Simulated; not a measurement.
# CdTe (F-43m): the gap up the ladder of methods

Aim: the gap of CdTe (F-43m) at several levels of theory on one structure, with the time that each takes.

Main program and level: unnamed code; density functionals, hybrids and G0W0, plane waves, PAW.

**What was measured.**

- Gap 1.48 ± 0.02 eV: direct optical gap from Tauc analysis, 1.5 h deposition; UV-vis diffuse reflectance; film (electrodeposited 1.5 h on FTO, Te-rich) (“Electrodeposition of CdTe Thin Films for Solar Energy Water Splitting”, 2020, pmc:7177234).

- Gap 1.592 eV: near-band-edge L1 bound-exciton energy extrapolated to 0 K (Varshni), slightly below the true gap; temperature-dependent photoluminescence; 0 K; bulk crystal (vertical Bridgman single crystal) (“Photoluminescence characteristics of Cd1-xMnxTe single crystals grown by the vertical Bridgman method”, 2012, pmc:3275455).

- Gap 1.32 ± 0.02 eV: direct optical gap from Tauc analysis, 2.5 h deposition; UV-vis diffuse reflectance; film (electrodeposited 2.5 h on FTO, nearly stoichiometric) (“Electrodeposition of CdTe Thin Films for Solar Energy Water Splitting”, 2020, pmc:7177234).

This is a report of a sequence of runs, with most program output left out.

In doubt: masses and optical values from hybrid runs of this build are listed as unsure (step 10), which bears on the screening that GW takes from such a start.

## Step 1: Starting point

The structure is cubic, space group F-43m (No. 216). The conventional cell has a = 6.480 Å, b = 6.480 Å, c = 6.480 Å, α = 90.00°, β = 90.00°, γ = 90.00°. Nearest to Cd lie 4 Te at 2.81 Å. Te has 4 Cd at 2.81 Å nearest. Farther neighbours and most contacts between anions are not listed.

The cell and positions come from the Crystallography Open Database and are kept as given unless a step says otherwise. Spin-orbit coupling is left out unless a step names it. The default PAW set here is soft_2. Its files were made with PBE.

## Step 2: LDA on the 6×6×6 mesh

This step: DFT, LDA, plane waves, PAW.

Input file input.yaml:

```yaml
crystal:
  lattice:
    - [0.0, 3.24, 3.24]
    - [3.24, 0.0, 3.24]
    - [3.24, 3.24, 0.0]
  atoms:
    - { symbol: Cd, position: [0.0, 0.0, 0.0] }
    - { symbol: Te, position: [0.25, 0.25, 0.25] }
kpoints:
  mp_grid: { grid: [6, 6, 6] }
  band_path:
    path:
      - [0.0, 0.0, 0.0]
      - [-0.5, -0.5, 0.0]
      - [-0.375, -0.375, 0.25]
      - [-0.375, 0.0, 0.375]
      - [0.0, 0.0, 0.5]
      - [-0.5, -0.25, 0.25]
    npoints: 1
hamiltonian:
  xc: lda
scf:
  occupations: { method: fixed }
  n_extra_bands: 4
output:
  eigenvalues: true
```

Run with:

```sh
> dft run input.yaml --threads 3 --pin off --max-ram 92160MiB --backend cuda --events-out ev --progress --plain --runs-dir out --devices 1 --max-vram 13GiB  # rebuilt from the run's record
```

It took 3.5 s on 1 × NVIDIA H100 80GB HBM3 (shared by 6 runs) with 3 threads of AMD EPYC 7R13 (Zen 3), shared host; peak memory 0.93 GiB.

Numbers from this step:

```yaml
gap: 0.5105 eV
valence_top_at: Γ
conduction_bottom_at: Γ
least_direct_gap: 0.5105 eV
```

The gap is direct, at Γ.

## Step 3: PBE on the 6×6×6 mesh

This step: DFT, PBE, plane waves, PAW.

Input file input.yaml:

```yaml
crystal:
  lattice:
    - [0.0, 3.24, 3.24]
    - [3.24, 0.0, 3.24]
    - [3.24, 3.24, 0.0]
  atoms:
    - { symbol: Cd, position: [0.0, 0.0, 0.0] }
    - { symbol: Te, position: [0.25, 0.25, 0.25] }
kpoints:
  mp_grid: { grid: [6, 6, 6] }
  band_path:
    path:
      - [[0.0, 0.0, 0.0], [-0.5, -0.5, 0.0], [-0.375, -0.375, 0.25]]
      - [[-0.375, 0.0, 0.375], [0.0, 0.0, 0.0], [0.0, 0.0, 0.5], [-0.5, -0.25, 0.25], [-0.5, -0.5, 0.0]]
    npoints: 10
hamiltonian:
  xc: pbe
scf:
  occupations: { method: fermi_dirac, width: 0.02 }
  n_extra_bands: 4
output:
  eigenvalues: true
  write_density: true
  write_potential: true
  elf: true
  volumetric_format: npy
```

Wall time 3.7 s (1 × NVIDIA H100 80GB HBM3 (shared by 6 runs) with 3 threads); peak memory 0.96 GiB.

This step gave:

| Item | Value |
| --- | --- |
| filled bands | 18 |
| gap | 0.7723 eV |
| valence top at | Γ |
| conduction bottom at | Γ |
| least direct gap | 0.7723 eV |

The gap stands +0.26 eV against LDA.

## Step 4: PBE+SOC on the 6×6×6 mesh

Spin-orbit coupling can split or shift the edges; a non-collinear run measures by how much.

This step: DFT, PBE with spin-orbit coupling, plane waves, PAW.

input.yaml, the sections that differ from step 3:

```yaml
kpoints:
  mp_grid: { grid: [6, 6, 6] }
  band_path:
    path:
      - [0.0, 0.0, 0.0]
      - [-0.5, -0.5, 0.0]
      - [-0.375, -0.375, 0.25]
      - [-0.375, 0.0, 0.375]
      - [0.0, 0.0, 0.5]
      - [-0.5, -0.25, 0.25]
    npoints: 1
scf:
  occupations: { method: fermi_dirac, width: 0.02 }
  n_extra_bands: 8
magnetization:
  noncollinear: true
  spin_orbit: true
output:
  eigenvalues: true
# crystal, hamiltonian: as in step 3
```

Wall time 4.1 s (1 × NVIDIA H100 80GB HBM3 (shared by 6 runs) with 3 threads); peak memory 0.99 GiB.

This step gave:

```
gap                  : 0.5034 eV
valence top at       : Γ
conduction bottom at : Γ
least direct gap     : 0.5034 eV
```

The gap stands −0.27 eV against PBE.

## Step 5: r2SCAN on the 6×6×6 mesh

The meta-GGA depends on the orbitals through the kinetic-energy density, which usually opens the gap somewhat.

This step: DFT, r2SCAN, plane waves, PAW.

input.yaml, the sections that differ from step 4:

```yaml
hamiltonian:
  xc: r2scan
scf:
  occupations: { method: fixed }
  n_extra_bands: 4
output:
  eigenvalues: true
  write_density: true
  write_potential: true
  elf: true
  volumetric_format: npy
# crystal, kpoints: as in step 4
# magnetization: removed
```

Run time: 5.8 s. Hardware: 1 × NVIDIA H100 80GB HBM3 (shared by 6 runs) with 3 threads; peak memory 1 GiB; 5.2 s of CPU time.

Numbers from this step:

* gap: 1.280 eV
* valence top at: Γ
* conduction bottom at: Γ
* least direct gap: 1.280 eV

The gap stands +0.77 eV against LDA.

## Step 6: HSE06 on the 4×4×4 mesh

The screened hybrid is the usual rung above semilocal functionals: a quarter of exact exchange, cut off beyond a few ångström.

This step: DFT, HSE06, plane waves, PAW.

input.yaml, the sections that differ from step 5:

```yaml
kpoints:
  mp_grid: { grid: [4, 4, 4] }
  band_path:
    path:
      - [0.0, 0.0, 0.0]
      - [-0.5, -0.5, 0.0]
      - [-0.375, -0.375, 0.25]
      - [-0.375, 0.0, 0.375]
      - [0.0, 0.0, 0.5]
      - [-0.5, -0.25, 0.25]
    npoints: 1
hamiltonian:
  xc: hse06
output:
  eigenvalues: true
# crystal, scf: as in step 5
```

Wall time 12 s (1 × NVIDIA H100 80GB HBM3 (shared by 6 runs) with 3 threads); peak memory 1.1 GiB; 13 s of CPU time.

Numbers from this step:

```yaml
gap: 1.654 eV
valence_top_at: Γ
conduction_bottom_at: Γ
least_direct_gap: 1.654 eV
```

The gap stands +1.14 eV against LDA.

## Step 7: PBE0 on the 4×4×4 mesh

PBE0 differs from HSE06 by long-range exchange, so the pair shows what that tail is worth.

This step: DFT, PBE0, plane waves, PAW.

Edit input.yaml of step 6 so:

```diff
@@ -20,3 +20,3 @@
 hamiltonian:
-  xc: hse06
+  xc: pbe0
 scf:
```

It took 13 s on 1 × NVIDIA H100 80GB HBM3 (shared by 6 runs) with 3 threads; peak memory 1.1 GiB; 16 s of CPU time.

This step gave:

| Property | Result |
| --- | --- |
| gap | 2.295 eV |
| valence top at | Γ |
| conduction bottom at | Γ |
| least direct gap | 2.295 eV |

The gap stands +1.78 eV against LDA.

## Step 8: DDH-PBE0 on the 4×4×4 mesh

Here the share of exact exchange is set once to one over ε∞ of the semilocal ground state, the screening that GW applies at long range.

This step: DFT, dielectric-dependent PBE0 (fraction 1/eps_inf of PBE), plane waves, PAW.

Edit input.yaml of step 7 so:

```diff
@@ -8,2 +8,3 @@
     - { symbol: Te, position: [0.25, 0.25, 0.25] }
+  host: atoms
 kpoints:
@@ -20,3 +21,6 @@
 hamiltonian:
-  xc: pbe0
+  xc:
+    exchange: pbe
+    correlation: pbe
+    exx: { coeff: inverse_dielectric }
 scf:
```

The job ended after 21 s (1 × NVIDIA H100 80GB HBM3 (shared by 6 runs) with 3 threads; peak memory 1.2 GiB).

This step gave:

| Quantity | Value |
| --- | --- |
| gap | 1.450 eV |
| valence top at | Γ |
| conduction bottom at | Γ |
| least direct gap | 1.450 eV |
| exact-exchange fraction | 0.1154 |

The gap stands +0.94 eV against LDA; the share of exchange is 0.115, one over an ε∞ of 8.7.

## Step 9: G0W0@PBE, 4×4×4 mesh, 436 empty bands, screening to 200 eV

G0W0 replaces the xc potential by the self-energy, built once from these orbitals. Only a window of levels is corrected, while the sums run over the empty bands that the input names.

This step: G0W0 on PBE, plane waves, PAW.

Input file input.yaml:

```yaml
crystal:
  lattice:
    - [0.0, 3.24, 3.24]
    - [3.24, 0.0, 3.24]
    - [3.24, 3.24, 0.0]
  atoms:
    - { symbol: Cd, position: [0.0, 0.0, 0.0] }
    - { symbol: Te, position: [0.25, 0.25, 0.25] }
kpoints:
  mp_grid: { grid: [4, 4, 4] }
hamiltonian:
  xc: pbe
scf:
  occupations: { method: fixed }
gw:
  n_empty_bands: 436
  ecut_chi: 200.0
  qp_bands: [v2, c2]
  qp_kpoints: band_edges
  screening: { model: contour_deformation }
```

The job ended after 13 s (1 × NVIDIA H100 80GB HBM3 (shared by 6 runs) with 3 threads; peak memory 1.5 GiB).

Numbers from this step:

- bands summed: 454
- RPA ε∞ on this mesh (eigenvalues): 26.07, 26.07, 26.07
- plane waves in the screening matrix: 411
- G0W0 gap on the mesh: 1.351 eV
- k of the valence top: 0, 0, 0
- k of the conduction bottom: 0, 0, 0
- starting gap on the mesh: 0.7616 eV
- least direct G0W0 gap on the computed points: 1.351 eV

The gap on the mesh goes from 0.76 eV to 1.35 eV, a correction of +0.59 eV. Between the two edge states, bare exchange in place of the xc potential would open the gap by 6.00 eV, and correlation takes back 5.41 eV.

## Step 10: G0W0@HSE06, 4×4×4 mesh, 203 empty bands, screening to 120 eV

The same correction from a different start measures what one shot leaves open. Bands and cutoff are not those of the step before, so part of the change comes from them.

This step: G0W0 on HSE06, plane waves, PAW.

Edit input.yaml of step 9 so:

```diff
@@ -11,3 +11,3 @@
 hamiltonian:
-  xc: pbe
+  xc: hse06
 scf:
@@ -15,4 +15,4 @@
 gw:
-  n_empty_bands: 436
-  ecut_chi: 200.0
+  n_empty_bands: 203
+  ecut_chi: 120
   qp_bands: [v2, c2]
```

It took 21 s on 1 × NVIDIA H100 80GB HBM3 (shared by 6 runs) with 3 threads; peak memory 1.3 GiB; 25 s of CPU time.

Numbers from this step:

| Item | Value |
| --- | --- |
| bands summed | 221 |
| RPA ε∞ on this mesh (eigenvalues) | 8.864, 8.864, 8.864 |
| plane waves in the screening matrix | 181 |
| G0W0 gap on the mesh | 1.900 eV |
| k of the valence top | 0, 0, 0 |
| k of the conduction bottom | 0, 0, 0 |
| starting gap on the mesh | 1.654 eV |
| least direct G0W0 gap on the computed points | 1.900 eV |

Against the run with 4×4×4 mesh, 436 empty bands, screening to 200 eV on PBE, the gap moves by +0.55 eV, while the start moved by +0.89 eV.

## Step 11: G0W0@r2SCAN, 4×4×4 mesh, 203 empty bands, screening to 120 eV

This step: G0W0 on r2SCAN, plane waves, PAW.

Edit input.yaml of step 10 so:

```diff
@@ -11,3 +11,3 @@
 hamiltonian:
-  xc: hse06
+  xc: r2scan
 scf:
```

Wall time 7.9 s (1 × NVIDIA H100 80GB HBM3 (shared by 6 runs) with 3 threads); peak memory 1.3 GiB.

This step gave:

| Property | Result |
| --- | --- |
| bands summed | 221 |
| RPA ε∞ on this mesh (eigenvalues) | 11.81, 11.81, 11.81 |
| plane waves in the screening matrix | 181 |
| G0W0 gap on the mesh | 1.700 eV |
| k of the valence top | 0, 0, 0 |
| k of the conduction bottom | 0, 0, 0 |
| starting gap on the mesh | 1.272 eV |
| least direct G0W0 gap on the computed points | 1.700 eV |

Against the run with 4×4×4 mesh, 203 empty bands, screening to 120 eV on HSE06, the gap moves by −0.20 eV, while the start moved by −0.38 eV.

## Step 12: The ladder

Times are wall times on 1 × NVIDIA H100 80GB HBM3 (shared by 6 runs) with 3 threads of AMD EPYC 7R13 (Zen 3), shared host, good to a factor of about two. G0W0 rows are gaps on the mesh, lowered by the amount that the mesh misses the start's edges, a rough step that assumes the same correction there, and left as they are where G0W0 moved an edge. Each GW time includes its own self-consistent start, and the row with a band path holds that path's cost.

```tsv
level	mesh	empty bands, cutoff	gap (eV)	least direct gap (eV)	time
LDA	6×6×6	-	0.51	0.51	3.5 s
PBE	6×6×6	-	0.77	0.77	3.7 s
PBE+SOC	6×6×6	-	0.50	0.50	4.1 s
r2SCAN	6×6×6	-	1.28	1.28	5.8 s
HSE06	4×4×4	-	1.65	1.65	12 s
PBE0	4×4×4	-	2.29	2.29	13 s
DDH-PBE0	4×4×4	-	1.45	1.45	21 s
G0W0@PBE	4×4×4	436, 200 eV	1.35	-	13 s
G0W0@HSE06	4×4×4	203, 120 eV	1.90	-	21 s
G0W0@r2SCAN	4×4×4	203, 120 eV	1.70	-	7.9 s
```

## Step 13: Results

| Item | Value |
| --- | --- |
| LDA | 0.51 eV |
| PBE | 0.77 eV |
| PBE+SOC | 0.50 eV |
| r2SCAN | 1.28 eV |
| HSE06 | 1.65 eV |
| PBE0 | 2.29 eV |
| DDH-PBE0 | 1.45 eV |
| G0W0@PBE | 1.35 eV (454 bands) |
| G0W0@HSE06 | 1.90 eV (221 bands) |
| G0W0@r2SCAN | 1.70 eV (221 bands) |
| how G0W0 is read | gap on the mesh, lowered by the amount that the mesh misses the start's edges, a rough step that assumes the same correction there |
| known limits | not at the basis limit; mesh may overstate the screening; no spin-orbit coupling; coarse k mesh |

**Reading.** The lowest rung within 0.25 eV of the measured gap is HSE06 (1.38 eV with the spin-orbit change added). Of the functionals, r2SCAN lies nearest G0W0@PBE (−0.07 eV), at 0.43 times its time; DDH-PBE0 is about as near. The G0W0 values span 0.55 eV over their starting points, which themselves span 0.89 eV; the highest and lowest are at different counts of bands, so the spread is not like for like. The dielectric-dependent hybrid takes 0.12 of exact exchange, less than PBE0's quarter, as one over ε∞ = 8.7 from perturbation theory; the RPA value on the GW mesh is 26.1, which differs by mesh and kernel. PBE0 lies 0.64 eV above HSE06, from the long-range exchange that HSE06 screens away. Spin-orbit coupling changes the PBE gap by −0.27 eV; only rows marked SOC hold it. The G0W0 rows differ in bands and cutoff, so their differences hold a basis part of either sign. Against experiment, by G0W0@PBE: the direct gap of 1.35 eV lies −0.13 eV from the measured 1.48 ± 0.02 eV (direct, 2020); the direct gap of 1.35 eV lies −0.24 eV from the measured 1.592 eV (exciton, 0 K, 2012); the direct gap of 1.35 eV lies +0.03 eV from the measured 1.32 ± 0.02 eV (direct, 2020). An exciton line or allowed optical edge lies below the quasiparticle gap by the binding energy; a forbidden edge can push the onset above it. Against 1.40 eV, the median of the reports other than exciton lines (an optical edge can lie above the fundamental gap where that is forbidden), the errors run, with the spin-orbit change of −0.27 eV added to the rows that lack it: HSE06 −0.02, G0W0@r2SCAN +0.03, DDH-PBE0 −0.22, G0W0@HSE06 +0.23, G0W0@PBE −0.32, r2SCAN −0.39, PBE0 +0.63, PBE −0.90, PBE+SOC −0.90, LDA −1.16 eV. The calculation has static nuclei and no excitons; a measured gap holds zero-point and thermal motion, which mostly lowers it. With atoms this heavy the missing spin-orbit coupling can matter too. Bands and cutoff are finite, so the gap is not at the basis limit. The miss can reach some tenths of an eV and take either sign; the mesh is an error of its own. The 4×4×4 mesh is coarse for this cell (its supercell is 18 Å along the shortest edge). The RPA ε∞ on it, from the PBE start, is 26.07; such meshes misread the long-range screening, most where the gap is narrow. For the PBE start: The RPA ε∞ on this mesh reaches over 25; with a narrow direct gap a coarse mesh can overstate it, and the correction is then too small.

[Paths, hosts, dates, memory and timing lines, banners, echoed tables and standing remarks are left out of the program output.]

[Logs are printed without paths, hosts, clocks, repeated set-up lines and the standing remarks that a program may print on its own settings, such as how far it seeks lower states.]

[Runs of the session that timed out or met a known fault of the program may be left out.]

[Cells called generated may have been cut or substituted from an entry of the Crystallography Open Database or the Materials Project.]

[Hosts, paths, dates, database ids (printed as entryN), source tags and the programs' standing remarks are cut or masked in the printed files.]
